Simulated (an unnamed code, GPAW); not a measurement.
# Accuracy in the optics of Sr3SiS (model structure)

How far do the settings move the optical read-outs of Sr3SiS (model structure)? The cell was made here by substitution or stacking, whether or not such a phase is known. It was built so: All O replaced by S and Sn replaced by Si in the Pm-3m structure of Sr3SnO. The cell is first relaxed with the unnamed code.

Main program and level: GPAW 26.7.0; DFT, revPBE, plane-wave PAW (GPAW data sets), scalar-relativistic, RPA, optical limit.

## 1. Set-up

Symmetry: Pm-3m, No. 221, cubic system. The conventional cell has a = 5.184 Å, b = 5.184 Å, c = 5.184 Å, α = 90.00°, β = 90.00°, γ = 90.00°. Sr has 2 S at 2.59 Å and 8 Sr at 3.67 Å and 4 Si at 3.67 Å nearest. Nearest to S lie 6 Sr at 2.59 Å. Nearest to Si lie 12 Sr at 3.67 Å. All O replaced by S and Sn replaced by Si in the Pm-3m structure of Sr3SnO. Farther neighbours and most contacts between anions are not listed.

## 2. Relaxation

Spectra hang on bond lengths, so the cell is first brought to its minimum.

This step: DFT, revPBE, plane-wave PAW, default files, scalar-relativistic, relaxation (unnamed code).

Contents of input.yaml:

```yaml
crystal:
  lattice:
    - [5.18416203, 0.0, 0.0]
    - [0.0, 5.18416203, 0.0]
    - [0.0, 0.0, 5.18416203]
  atoms:
    - { symbol: Sr, position: [0.5, 0.5, 0.0] }
    - { symbol: Sr, position: [0.5, 0.0, 0.5] }
    - { symbol: Sr, position: [0.0, 0.5, 0.5] }
    - { symbol: S, position: [0.5, 0.5, 0.5] }
    - { symbol: Si, position: [0.0, 0.0, 0.0] }
kpoints:
  mp_grid: { grid: [5, 5, 5] }
scf:
  occupations: { method: fermi_dirac, width: 0.05 }
hamiltonian:
  xc: revpbe
output:
  forces: true
  stress: true
relax:
  f_tol: 0.02
  max_steps: 50
  cell: {}
```

Launch:

```bash
$ dft run input.yaml --threads 1 --pin off --max-ram 4096MiB --backend cpu --events-out ev --progress --plain --runs-dir out
```

Numbers of over 12 decimals in the logs are rounded to 6 here.

The program printed:

```text
Engine: dft, aarch64-unknown-linux-gnu
Pseudopotentials: kind: paw
Pseudopotential: Sr, paw, valence charge 10, recommended cutoff 420 eV (normal), Sr.paw
Pseudopotential: S, paw, valence charge 6, recommended cutoff 420 eV (normal), S.paw
Pseudopotential: Si, paw, valence charge 4, recommended cutoff 420 eV (normal), Si.paw
Functional definition: revPBE
  parameter kappa = 1.245
[...]
cell:  # Å, volume = 179.7200 Å³
    - [5.643287, 0, 0]
    - [0, 5.643287, 0.0]
    - [0, 0.0, 5.643287]
  atoms:
    - { symbol: Sr, position: [0.500000, 0.500000, 0] }
    - { symbol: Sr, position: [0.500000, 0, 0.500000] }
    - { symbol: Sr, position: [0, 0.500000, 0.500000] }
    - { symbol: S, position: [0.500000, 0.500000, 0.500000] }
    - { symbol: Si, position: [0, 0, 0] }
[key lines of the parts left out:]
SCF converged after 6 iterations
Free energy (F): -12193.518931 eV
Fermi energy:    6.409221 eV
P = ⅓ Tr σ = 0.0224 GPa (0.224 kbar)
```

Run time: 17 s. Hardware: 1 thread of Arm Neoverse V1, shared host; peak memory 0.45 GiB.

Step by step:

| step | energy less that of the first step (eV) | largest force component (eV/Å) | pressure (GPa) | volume (Å³) |
| --- | --- | --- | --- | --- |
| 1 | 0.0000 | 0.0000 | 13.29 | 139.33 |
| 2 | -1.1052 | 0.0000 | 4.28 | 160.71 |
| 3 | -1.3109 | 0.0000 | 1.16 | 173.32 |
| 4 | -1.3326 | 0.0000 | 0.20 | 178.55 |
| 5 | -1.3332 | 0.0000 | 0.00 | 179.72 |
| 6* | -1.3370 | 0.0000 | 0.02 | 179.72 |

Relaxation steps marked * repeat the geometry before them on a plane-wave basis chosen anew for their cell, so energy and pressure can jump there.

Forces are held to the 48 operations that the run works with; a distortion that breaks them can't arise in this run.

| conventional cell, symmetrised | before | after | change |
| --- | --- | --- | --- |
| a (Å) | 5.184 | 5.643 | +8.9 % |
| b (Å) | 5.184 | 5.643 | +8.9 % |
| c (Å) | 5.184 | 5.643 | +8.9 % |
| volume (Å³/atom) | 27.87 | 35.94 | +29.0 % |

The relaxed structure:

```xyz
5
Lattice="5.6433 0.0000 0.0000 0.0000 5.6433 0.0000 0.0000 0.0000 5.6433" Properties=species:S:1:pos:R:3 pbc="T T T"
Sr    2.8216    2.8216    0.0000
Sr    2.8216    0.0000    2.8216
Sr    0.0000    2.8216    2.8216
S     2.8216    2.8216    2.8216
Si    0.0000    0.0000    0.0000
```

The relaxation ends with a pressure of 0.02 GPa.

## 3. Ground state

The self-consistent density comes first; it also tells whether there is a gap, which decides the occupations and the need for a Drude term.

This step: DFT, revPBE, plane-wave PAW (GPAW data sets), scalar-relativistic, ground state (GPAW 26.7.0).

Contents of gs.py:

```python
from ase import Atoms
from ase.dft.bandgap import bandgap
from gpaw import GPAW, PW, FermiDirac

atoms = Atoms(['Sr', 'Sr', 'Sr', 'S', 'Si'],
              cell=[[5.643286949200, 0.000000000000, 0.000000000000],
                    [0.000000000000, 5.643286949200, 0.000000000000],
                    [0.000000000000, 0.000000000000, 5.643286949200]],
              scaled_positions=[[0.500000000000, 0.500000000000, 0.000000000000],
                                [0.500000000000, 0.000000000000, 0.500000000000],
                                [1.000000000000, 0.500000000000, 0.500000000000],
                                [0.500000000000, 0.500000000000, 0.500000000000],
                                [0.000000000000, 1.000000000000, 0.000000000000]],
              pbc=[True, True, True])
atoms.calc = GPAW(mode=PW(500), xc='revPBE', kpts={'size': (4, 4, 4), 'gamma': True},
                  occupations=FermiDirac(0.05), maxiter=150, txt='gs.txt')
print('energy (eV)', atoms.get_potential_energy())
print('Fermi level (eV)', atoms.calc.get_fermi_level())
print('valence electrons', atoms.calc.get_number_of_electrons())
print('gap (eV)', bandgap(atoms.calc, output=None)[0])
print('direct gap (eV)', bandgap(atoms.calc, direct=True, output=None)[0])
atoms.calc.write('gs.gpw')
```

Launch:

```bash
$ OMP_NUM_THREADS=1 python gs.py
```

The program printed:

```text
__  _  _
 | _ |_)|_||  |
 |__||  | ||/\| - 26.7.0

Versions:
  Python: 3.12.14
  ASE:    3.29.0
  Numpy:  2.5.5
  Scipy:  1.18.1
  Libxc:  7.0.0

Input parameters:
  mode=PW(ecut=500.0),
  kpts=MonkhorstPack(size=(4, 4, 4), gamma=True),
  maxiter=150,
  occupations=Occupations(name='fermi-dirac', width=0.05, fixmagmom=False),
  xc=XC(name='revPBE')

Diagonalizing LCAO Hamiltonian
Converting LCAO to pw mode
[...]
| band index |      eig [eV] | occ [0-2] |
|          0 |       -31.702 |     2.000 |
|        ... |               |           |
|         13 |        -1.526 |     2.000 |
|         14 |         0.901 |     2.000 |
[...]
|         21 |         5.000 |     0.092 |
|         22 |         5.000 |     0.092 |

No gap
No difference between direct/indirect transitions

--- standard output ---
energy (eV) -17.161733
Fermi level (eV) 4.849063
valence electrons 40.0
gap (eV) 0.0
direct gap (eV) 0.0
[key lines of the parts left out:]
Converged in 11 steps
Free energy:     -17.163859
dipole moment: (-34.524867, -34.524867, -34.524867)  # |e|*Ang
```

This step gave:

- energy: -17.16 eV
- Fermi energy: 4.849 eV
- electrons: 40

There are states at the Fermi level within the smearing, so the occupations stay smeared and the carriers get a Drude term.

## 4. Bands for the response

At the fixed density, many empty bands are solved on the mesh of the response, since the spectrum sums over them.

This step: DFT, revPBE, plane-wave PAW (GPAW data sets), scalar-relativistic, bands at fixed density (GPAW 26.7.0).

Contents of nscf.py:

```python
from ase.dft.bandgap import bandgap
from gpaw import GPAW, FermiDirac

calc = GPAW('gs.gpw').fixed_density(kpts={'size': (6, 6, 6), 'gamma': True}, nbands=83, convergence={'bands': 77},
                                    occupations=FermiDirac(0.05), txt='nscf.txt')
print('gap (eV)', bandgap(calc, output=None)[0])
print('direct gap (eV)', bandgap(calc, direct=True, output=None)[0])
print('top band over the Fermi level (eV)', min(calc.get_eigenvalues(kpt=k)[76] for k in range(len(calc.get_ibz_k_points()))) - calc.get_fermi_level())
calc.write('full.gpw', mode='all')
```

Launch:

```bash
$ OMP_NUM_THREADS=1 python nscf.py
```

The program printed:

```text
Diagonalizing LCAO Hamiltonian
Converting LCAO to pw mode
convergence criteria:
- Maximum integral of absolute [eigenst]ate change: 4e-08 eV^2 / valence electron
maximum number of iterations: 150

SCF iterations
|iter     |      energy | eigst |  dens |
|iter:   1||             | +3.64 |       |
|iter:   2||             | +2.35 |       |
|iter:   3||             | +1.38 |       |
[...]
|iter:  16||             | -7.04 |       |
|iter:  17||             | -7.39 |       |
|iter:  18||             | -7.76c|       |
SCF steps: 18
  __  _  _
 | _ |_)|_||  |
 |__||  | ||/\| - 26.7.0

Versions:
  Python: 3.12.14
  ASE:    3.29.0
  Numpy:  2.5.5
  Scipy:  1.18.1
  Libxc:  7.0.0

Input parameters:
  mode=PW(ecut=500.0),
  convergence={'bands': 77},
  gpts=array([30, 30, 30]),
  kpts=MonkhorstPack(size=(6, 6, 6), gamma=True),
  maxiter=150,
  nbands=83,
  occupations=Occupations(name='fermi-dirac', width=0.05, fixmagmom=False),
  parallel={},
  xc=XC(name='revPBE')

--- standard output ---
gap (eV) 0.0
direct gap (eV) 0.0
top band over the Fermi level (eV) 18.738241
```

## 5. Dielectric function, RPA

Transitions between filled and empty bands, summed over the zone, give the optical response, so mesh, band count and broadening shape it.

The induced potential is part of this response.

This step: DFT, revPBE, plane-wave PAW (GPAW data sets), scalar-relativistic, RPA, optical limit (GPAW 26.7.0).

Contents of df.py:

```python
from gpaw.response.df import DielectricFunction

df = DielectricFunction('full.gpw', frequencies={'type': 'nonlinear', 'domega0': 0.03, 'omega2': 8},
                        ecut=50,
                        eta=0.1,
                        nbands=77,
                        rate=0.1,
                        txt='df.txt')
for direction in ['x']:
    df.get_dielectric_function(xc='RPA', direction=direction, filename=f'df_{direction}.csv')
```

Launch:

```bash
$ OMP_NUM_THREADS=1 python df.py
```

The program printed:

```text
Using integrator: PointIntegrator
NonLinearFrequencyDescriptor(from 0.000 to 57.539 eV, 483 points)
Nonperiodic BCs:  [False False False]
Using integrator: PointIntegrator
NonLinearFrequencyDescriptor(from 0.000 to 57.539 eV, 483 points)
Nonperiodic BCs:  [False False False]
Using integrator: PointIntegrator

Calculating chi0 body with:
    Ground state adapter containing:
    Number of spins: 1
    Number of kpoints: 216
    Number of irreducible kpoints: 20
    Number of completely occupied states: 17
    Number of partially occupied states: 26

[...]
Integral kind: spectral function wings

Calculating drude chi0 with:
    Number of frequency points:483
    Plasma frequency decay rate: 0.1 eV

    Ground state adapter containing:
    Number of spins: 1
    Number of kpoints: 216
    Number of irreducible kpoints: 20
    Number of completely occupied states: 17
    Number of partially occupied states: 26

Symmetries of q_c:
    Direct symmetries (Uq -> q): 48
    Indirect symmetries (TUq -> q): 0
In total 48 allowed symmetries.

20 groups of equivalent kpoints. 90.740741% reduction.

Integral kind: intraband
Plasma frequency:
[[0.12+0.j 0.  +0.j 0.  +0.j]
 [0.  -0.j 0.12+0.j 0.  +0.j]
 [0.  +0.j 0.  +0.j 0.12+0.j]]
```

Numbers from this step:

- centre of weight of the strongest loss peak in the window: 12.12 eV

The Im ε, E ∥ x has structure finer than the step of the table below, so its rows give means over 1 eV, whole bins alone (the curve runs from 0.305 to 18.7 eV). Peaks (eV: height): 0.6: 24.2, 1.3: 12.0, 1.9: 11.7, 2.4: 11.6.

Sum at mesh points, not converged in k. The Im ε, E ∥ x by photon energy; means over each step:

photon energy (eV), Im ε, E ∥ x and a bar:
```
        1       13.2 ##############################
        2       10.1 #######################
        3        7.3 ################
        4        3.5 ########
        5        3.3 #######
        6        1.4 ###
        7        1.5 ###
        8        2.1 ####
        9        1.7 ###
       10        0.9 #
       11        0.6 #
       12        0.5 #
       13        0.3 
       14        0.3 
       15        0.2 
       16        0.2 
       17        0.3 
       18        0.3
```

## 6. Tetrahedron sum

Another way to do the sum over the zone.

df.py: that of step 5 with these lines changed.

```diff
@@ -6,2 +6,3 @@
                         nbands=77,
+                        integrationmode='tetrahedron integration',
                         rate=0.1,
```

Launch:

```bash
$ OMP_NUM_THREADS=1 python df.py
```

The program printed:

```text
Using integrator: TetrahedronIntegrator
NonLinearFrequencyDescriptor(from 0.000 to 57.539 eV, 483 points)
Nonperiodic BCs:  [False False False]
Using integrator: TetrahedronIntegrator
NonLinearFrequencyDescriptor(from 0.000 to 57.539 eV, 483 points)
Nonperiodic BCs:  [False False False]
Using integrator: TetrahedronIntegrator

Calculating chi0 body with:
    Ground state adapter containing:
    Number of spins: 1
    Number of kpoints: 216
    Number of irreducible kpoints: 20
    Number of completely occupied states: 17
    Number of partially occupied states: 26

[...]
In total 48 allowed symmetries.

20 groups of equivalent kpoints. 90.740741% reduction.

Calculating drude chi0 with:
    Number of frequency points:483
    Plasma frequency decay rate: 0.1 eV

    Ground state adapter containing:
    Number of spins: 1
    Number of kpoints: 216
    Number of irreducible kpoints: 20
    Number of completely occupied states: 17
    Number of partially occupied states: 26

Symmetries of q_c:
    Direct symmetries (Uq -> q): 48
    Indirect symmetries (TUq -> q): 0
In total 48 allowed symmetries.

20 groups of equivalent kpoints. 90.740741% reduction.

Plasma frequency:
[[0.03+0.j 0.  +0.j 0.  +0.j]
 [0.  +0.j 0.03+0.j 0.  +0.j]
 [0.  +0.j 0.  +0.j 0.03+0.j]]
```

This step gave:

- centre of weight of the strongest loss peak in the window: 13.59 eV

The tetrahedron sum gives smoother curves; where it departs from the point sum, at least one of the two isn't converged on this mesh.

The Im ε has structure finer than the step of the table below, so its rows give means over 0.5 eV, whole bins alone (the curve runs from 0.305 to 18.7 eV). Peaks (eV: height): base run 0.62: 24.2, 1.35: 12.0, 1.91: 11.7, 2.43: 11.6; tetrahedron sum 0.43: 288.

The runs together. Table of Im ε by photon energy; means over each step:

| photon energy (eV) | base run | tetrahedron sum |
| --- | --- | --- |
| 1.0 | 10.6 | 106 |
| 1.5 | 10.5 | 53.5 |
| 2.0 | 10.1 | 18.1 |
| 2.5 | 10.8 | 13.9 |
| 3.0 | 6.79 | 7.57 |
| 3.5 | 4.10 | 4.48 |
| 4.0 | 3.65 | 3.91 |
| 4.5 | 3.50 | 3.71 |
| 5.0 | 3.44 | 3.50 |
| 5.5 | 2.13 | 2.23 |
| 6.0 | 1.34 | 1.55 |
| 6.5 | 1.33 | 1.43 |
| 7.0 | 1.27 | 1.28 |
| 7.5 | 2.32 | 2.20 |
| 8.0 | 2.08 | 2.20 |
| 8.5 | 1.74 | 1.85 |
| 9.0 | 1.74 | 1.76 |
| 9.5 | 1.28 | 1.28 |
| 10.0 | 0.843 | 0.959 |
| 10.5 | 0.672 | 0.758 |
| 11.0 | 0.575 | 0.676 |
| 11.5 | 0.864 | 0.727 |
| 12.0 | 0.450 | 0.551 |
| 12.5 | 0.335 | 0.374 |
| 13.0 | 0.293 | 0.313 |
| 13.5 | 0.258 | 0.273 |
| 14.0 | 0.296 | 0.295 |
| 14.5 | 0.250 | 0.263 |
| 15.0 | 0.252 | 0.252 |
| 15.5 | 0.207 | 0.222 |
| 16.0 | 0.258 | 0.272 |
| 16.5 | 0.281 | 0.271 |
| 17.0 | 0.335 | 0.320 |
| 17.5 | 0.350 | 0.372 |
| 18.0 | 0.242 | 0.244 |

The centre of weight of the strongest loss peak goes from 12.1 to 13.6 eV.

## 7. Carrier damping, 0.01 eV

The carriers' scattering rate is a typed number in the Drude term.

df.py: that of step 6 with these lines changed.

```diff
@@ -6,4 +6,3 @@
                         nbands=77,
-                        integrationmode='tetrahedron integration',
-                        rate=0.1,
+                        rate=0.01,
                         txt='df.txt')
```

Launch:

```bash
$ OMP_NUM_THREADS=1 python df.py
```

The program printed:

```text
Using integrator: PointIntegrator
NonLinearFrequencyDescriptor(from 0.000 to 57.539 eV, 483 points)
Nonperiodic BCs:  [False False False]
Using integrator: PointIntegrator
NonLinearFrequencyDescriptor(from 0.000 to 57.539 eV, 483 points)
Nonperiodic BCs:  [False False False]
Using integrator: PointIntegrator

Calculating chi0 body with:
    Ground state adapter containing:
    Number of spins: 1
    Number of kpoints: 216
    Number of irreducible kpoints: 20
    Number of completely occupied states: 17
    Number of partially occupied states: 26

[...]
Integral kind: spectral function wings

Calculating drude chi0 with:
    Number of frequency points:483
    Plasma frequency decay rate: 0.01 eV

    Ground state adapter containing:
    Number of spins: 1
    Number of kpoints: 216
    Number of irreducible kpoints: 20
    Number of completely occupied states: 17
    Number of partially occupied states: 26

Symmetries of q_c:
    Direct symmetries (Uq -> q): 48
    Indirect symmetries (TUq -> q): 0
In total 48 allowed symmetries.

20 groups of equivalent kpoints. 90.740741% reduction.

Integral kind: intraband
Plasma frequency:
[[0.12+0.j 0.  +0.j 0.  +0.j]
 [0.  -0.j 0.12+0.j 0.  +0.j]
 [0.  +0.j 0.  +0.j 0.12+0.j]]
```

This step gave:

- centre of weight of the strongest loss peak in the window: 12.12 eV

[end of part 1 of 2]

[Machine, clock and banner lines and Python warnings are left out of the logs.]

[Logs are printed without paths, hosts, clocks, repeated set-up lines and the standing remarks that a program may print on its own settings, such as how far it seeks lower states.]

[Hosts, paths, dates, database ids (printed as entryN), source tags and the programs' standing remarks are cut or masked in the printed files.]
